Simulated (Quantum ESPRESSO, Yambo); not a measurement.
# A GW chain in Yambo: HgS (Cinnabar), part 3 of 3

How does a plane-wave GW calculation on HgS (Cinnabar) run from the first input to the gap?

Quantum ESPRESSO 7.5 and Yambo 5.3.0; PBE and many-body steps on it, plane waves. Known limits of the many-body steps: not at the basis limit; no spin-orbit coupling.

So far. Step 3 (Bands along the symmetry lines): The gap is 1.237 eV, −0.034 eV from the run before at this level. Step 4 (Empty states on the mesh, 6×6×2 mesh, 135 bands): On this mesh the gap is 1.271 eV.

**6. Screening and self-energy, 6×6×2 mesh, 135 bands, screening to 74.8 eV**

Now the one-shot GW correction: screening in the RPA, then the self-energy of the levels asked for.

This step: G0W0 on PBE, plane waves, norm-conserving pseudopotentials.

gw1.in

```
HF_and_locXC
gw0
dyson
ppa
em1d
rim_cut
RandQpts= 1000000
RandGvec= 1 RL
EXXRLvcs= 58 Ry
VXCRLvcs= 232 Ry
Chimod= "HARTREE"
% BndsRnXp
 1 | 135 |
%
NGsBlkXp= 5.5 Ry
% LongDrXp
 1 | 1 | 1 |
%
% GbndRnge
 1 | 135 |
%
DysSolver= "n"
ExtendOut
PPAPntXp= 27.21138 eV
% QPkrange
 1 | 1 | 38 | 41 |
%
```

On the command line:

```sh
$ OMP_NUM_THREADS=2 mpirun -n 16 yambo -F gw1.in -J gw1 -C gw1 > gw1.log
```

Output:

```text
 Yambo, version 5.3.0

 [02] CORE Variables Setup
 =========================

  [... cell, symmetries and grids as in the set-up ...]

  [02.05] Energies & Occupations
  ==============================

  [X] === General ===
  [X] Electronic Temperature                        :  0.000000  0.000000 [eV K]
  [X] Bosonic    Temperature                        :  0.000000  0.000000 [eV K]
  [X] Finite Temperature mode                       : no
  [X] El. density                                   :  0.55204E+24 [cm-3]
  [X] Fermi Level                                   :  8.901890 [eV]

  [X] === Gaps and Widths ===
  [X] Conduction Band Min                           :  1.271106 [eV]
  [X] Valence Band Max                              :  0.000000 [eV]
  [X] Filled Bands                                  :   39
  [X] Empty Bands                                   :   40  135
  [X] Direct Gap                                    :  1.271106 [eV]
  [X] Direct Gap localized at k                     :  1
  [X] Indirect Gap                                  :  1.271106 [eV]
  [X] Indirect Gap between kpts                     :  1  1
  [X] Last valence band width                       :  0.777676 [eV]
  [X] 1st conduction band width                     :  1.463110 [eV]

 [03] Transferred momenta grid and indexing
 ==========================================

 IBZ Q-points                                      :  26
 BZ  Q-points                                      :   72

 K/Q-points units:
 rlu = crystal or reduced units; cc = cartesian coordinates; iku = interal k-units

 Q [ 1]         [rlu]:  0.000000  0.000000  0.000000
 Q [ 2]         [rlu]:  0.000000  0.000000 -0.500000
 Q [ 3]         [rlu]:  0.14506E-17  0.16667       0.0000
 Q [ 4]         [rlu]:  0.14506E-17  0.16667     -0.50000
 Q [ 5]         [rlu]:  0.29012E-17  0.33333       0.0000
 Q [ 6]         [rlu]:  0.29012E-17  0.33333     -0.50000
 Q [ 7]         [rlu]: -0.43519E-17 -0.50000       0.0000
 Q [ 8]         [rlu]: -0.43519E-17 -0.50000     -0.50000
 Q [ 9]         [rlu]:  0.166667  0.166667  0.000000
 Q [10]         [rlu]:  0.166667  0.166667 -0.500000
     [... 14 further rows ...]
 Q [25]         [rlu]: -0.166667  0.500000  0.500000
 Q [26]         [rlu]: -0.333333  0.500000 -0.500000

 [04] Coloumb potential Random Integration (RIM)
 ===============================================

  [04.01] RIM initialization
  ==========================

  * Diagonal components only detected *

  8 x (sBL volume)        :  0.028905 [a.u.]
  sBZ random points       :  1000000
  Points outside the sBZ  :   7981908
  RL volume               :  0.260149 [a.u.]
  Integrated volume       :  0.260739 [a.u.]

  [04.02] RIM integrals
  =====================

  Gamma point sphere radius             :  0.055669 [a.u.]
  Points outside the sphere             :   800475
  [Int_sBZ(q=0) 1/q^2]*(Vol_sBZ)^(-1/3) =:  7.689617
                                 should be <:  7.795600

  Summary of Coulomb integrals for non-metallic bands |Q|[au] RIM/Bare

  Q [1] 0.100000E-4 0.986405 * Q [3] 0.154374 1.022754
  Q [15] 0.154374 1.023063 * Q [2] 0.175069 1.127244
  Q [4] 0.233411 1.062089 * Q [16] 0.233411 1.061596
  Q [21] 0.267384 1.011925 * Q [9] 0.267384 1.012050
  Q [5] 0.308748 1.009735 * Q [17] 0.308748 1.009696
  Q [22] 0.319599 1.022656 * Q [10] 0.319599 1.022484
  Q [6] 0.354929 1.016376 * Q [18] 0.354929 1.016176
  Q [23] 0.408436 1.006800 * Q [11] 0.408436 1.006834
  Q [24] 0.408436 1.006782 * Q [25] 0.444375 1.009481
  Q [12] 0.444375 1.009386 * Q [26] 0.444375 1.009234
  Q [7] 0.463122 1.005354 * Q [19] 0.463122 1.005464
  Q [8] 0.495108 1.007059 * Q [20] 0.495108 1.007196
  Q [13] 0.534768 1.005034 * Q [14] 0.562695 1.005979

 [05] Dipoles
 ============

  [05.01] Setup: observables and procedures
  =========================================

  [WARNING] [x,Vnl] slows the Dipoles computation. To neglect it rename the ns.kb_pp file

 [06] Dynamic Dielectric Matrix (PPA)
 ====================================

 [SLK-Inversion]  Pools        :   4
 [SLK-Inversion]  BLACS grid   :  2  2

 [WR./gw1//ndb.pp]---------------------------------------------------------------
  Brillouin Zone Q/K grids (IBZ/BZ)                :   26   72   26   72
  RL vectors                                       :   8717 [WF]
  Coulomb cutoff potential                         : none
  Electronic Temperature                           :  0.000000 [K]
  Bosonic    Temperature                           :  0.000000 [K]
  PPA    diel. fun.  energies                      : Perdew, Burke & Ernzerhof(X)+Perdew, Burke & Ernzerhof(C)
  wavefunctions                                    : Perdew, Burke & Ernzerhof(X)+Perdew, Burke & Ernzerhof(C)
  Global Gauge                                     : length
  X matrix size                                    :  223
  X band range                                     :    1  135
  X e/h energy range                               : -1.000000 -1.000000 [eV]
  X Time ordering                                  : R
  X Hxc Kernel                                     : HARTREE
  X Drude frequency                                :  0.000000  0.000000
  X poles                                          :  100.0000 [o/o]
  RL vectors in the sum                            :   8717
  [r,Vnl] included                                 : yes
  Field direction                                  :  0.577350E-5  0.577350E-5  0.577350E-5
  BZ energy Double Grid                            : no
  BZ energy DbGd points                            : 0
  BZ Q point size factor                           : -1.000000
  X Optical Averaged directions                    : none

 [07] Local Exchange-Correlation + Non-Local Fock
 ================================================

 [VXC] Plane waves :   56841
 [EXS] Plane waves :   7219

 QP @ state[ 1 ] K range:  1  1
 QP @ state[ 1 ] b range:   38   41

 [xc] Functional : Perdew, Burke & Ernzerhof(X)+Perdew, Burke & Ernzerhof(C)
 [xc] LIBXC used to calculate xc functional
  PP Number of Atomic Species                      :  2
  NLCC RL compoments                               :   56841
  PP Number of Atomic Species                      :  2
  NLCC RL compoments                               :   56841

 [xc] E_xc :  -48.10890 [Ha]
      E_xc :  -96.21779 [Ry]

  Local XC kind (lXC) : Perdew, Burke & Ernzerhof(X)+Perdew, Burke & Ernzerhof(C)
  Non-Local XC kind (nlXC) : Hartree-Fock

  Corrections @ K [1] :  [eV]
 <38|nlXC|38> = -17.60713  0.19714E-17 <38|lXC|38> = -14.89992  0.75527E-15
 <39|nlXC|39> = -17.60824  0.27759E-17 <39|lXC|39> = -14.89991  0.000000
 <40|nlXC|40> = -12.20025 -0.17727E-17 <40|lXC|40> = -14.94191 -0.37763E-15
 <41|nlXC|41> = -8.083482  0.66053E-18 <41|lXC|41> = -12.05241  0.94408E-15

 [08] Dyson equation: Newton solver
 ==================================

  [08.01] G0W0 (W PPA)
  ====================

  [  GW  ] Bands range     :    1  135
  [GW/PPA] G damping       :  0.100000 [eV]

  QP @ state[ 1 ] K range:  1  1
  QP @ state[ 1 ] b range:   38   41

   Sc/G bands                                       :    1  135
   Sc/G damping                                     :  0.100000 ev
   Sc bands terminator                              : no
   Sx RL components                                 :   7219

   QP @ state[ 1 ] K range                          :  1  1
   QP @ state[ 1 ] b range                          :   38   41
   GF energies kind                                 : Perdew, Burke & Ernzerhof(X)+Perdew, Burke & Ernzerhof(C)
   GF WF`s kind                                     : Perdew, Burke & Ernzerhof(X)+Perdew, Burke & Ernzerhof(C)
   Xs energies kind                                 : Perdew, Burke & Ernzerhof(X)+Perdew, Burke & Ernzerhof(C)
   Xs WF`s kind                                     : Perdew, Burke & Ernzerhof(X)+Perdew, Burke & Ernzerhof(C)

 [11] Game Over & Game summary
```

Numbers from this step:

| Property | Result |
| --- | --- |
| G0W0 gap on the points computed | 2.043 eV |
| starting gap on the mesh | 1.271 eV |
| k of the valence top | 0, 0, 0 |
| k of the conduction bottom | 0, 0, 0 |
| least direct G0W0 gap on the computed points | 2.043 eV |
| Z at the valence top | 0.7879 |
| Z at the conduction bottom | 0.8038 |

The gap on the mesh goes from 1.27 eV to 2.04 eV, a correction of +0.77 eV.

Limits: finite bands, cutoff and mesh; no spin-orbit coupling. v1 is the top filled band, c1 the lowest empty one. The levels before and after the correction (eV, zero at the valence-band top of each column):

```csv
,conduction bottom,valence top
Kohn-Sham,1.27,0.00
G0W0,2.04,0.00
```

```
             level  energy (eV)
Kohn-Sham  Γ v2-v1        0.000
Kohn-Sham     Γ c1        1.271
Kohn-Sham     Γ c2        3.280
     G0W0  Γ v2-v1        0.000
     G0W0     Γ c1        2.043
     G0W0     Γ c2        4.013
```

**7. Where the time went**

Times are wall times on the hardware named with each run. The host was busy with other work, so they are no guide to cost.

```csv
step,time,memory (GiB)
ground state,9.4 s,1.9
bands along the symmetry lines,6.5 s,3.2
empty states on the mesh,16 s,1.9
```

**8. Summary of results**

| Property | Result |
| --- | --- |
| PBE gap | 1.24 eV, indirect (only 34 meV under the direct gap) |
| G0W0 gap on the mesh | 2.04 eV |
| G0W0 gap over the zone (rigid shift) | 2.01 eV |
| GW settings | 6×6×2 mesh, 135 bands, screening to 74.8 eV, Godby-Needs plasmon pole |
| known limits | not at the basis limit; no spin-orbit coupling |

In words: G0W0 moves the gap on the mesh from 1.27 eV to 2.04 eV (+0.77 eV), with Z of 0.79 and 0.80 at the edges. The mesh misses the band edges by 0.03 eV in all; a rigid shift gives 2.01 eV for the zone. Only 1 of the mesh's irreducible points was corrected, so a valley elsewhere could overtake. The dearest step here is «screening and self-energy». Bands and cutoff are finite, so the gap is not at the basis limit. The miss can reach some tenths of an eV and take either sign; the mesh is an error of its own. In the G0W0 run levels were corrected at 1 k point alone, so a gap called «on the mesh» is the least over those, and an edge elsewhere would be missed. The many-body steps are scalar-relativistic: spin-orbit coupling is not in them.

[Paths, hosts, dates, memory and timing lines, banners, echoed tables and standing remarks are left out of the program output.]

[Logs are printed without paths, hosts, clocks, repeated set-up lines and the standing remarks that a program may print on its own settings, such as how far it seeks lower states.]

[Runs of the session that timed out or met a known fault of the program may be left out.]

[Hosts, paths, dates, database ids (printed as entryN), source tags and the programs' standing remarks are cut or masked in the printed files.]
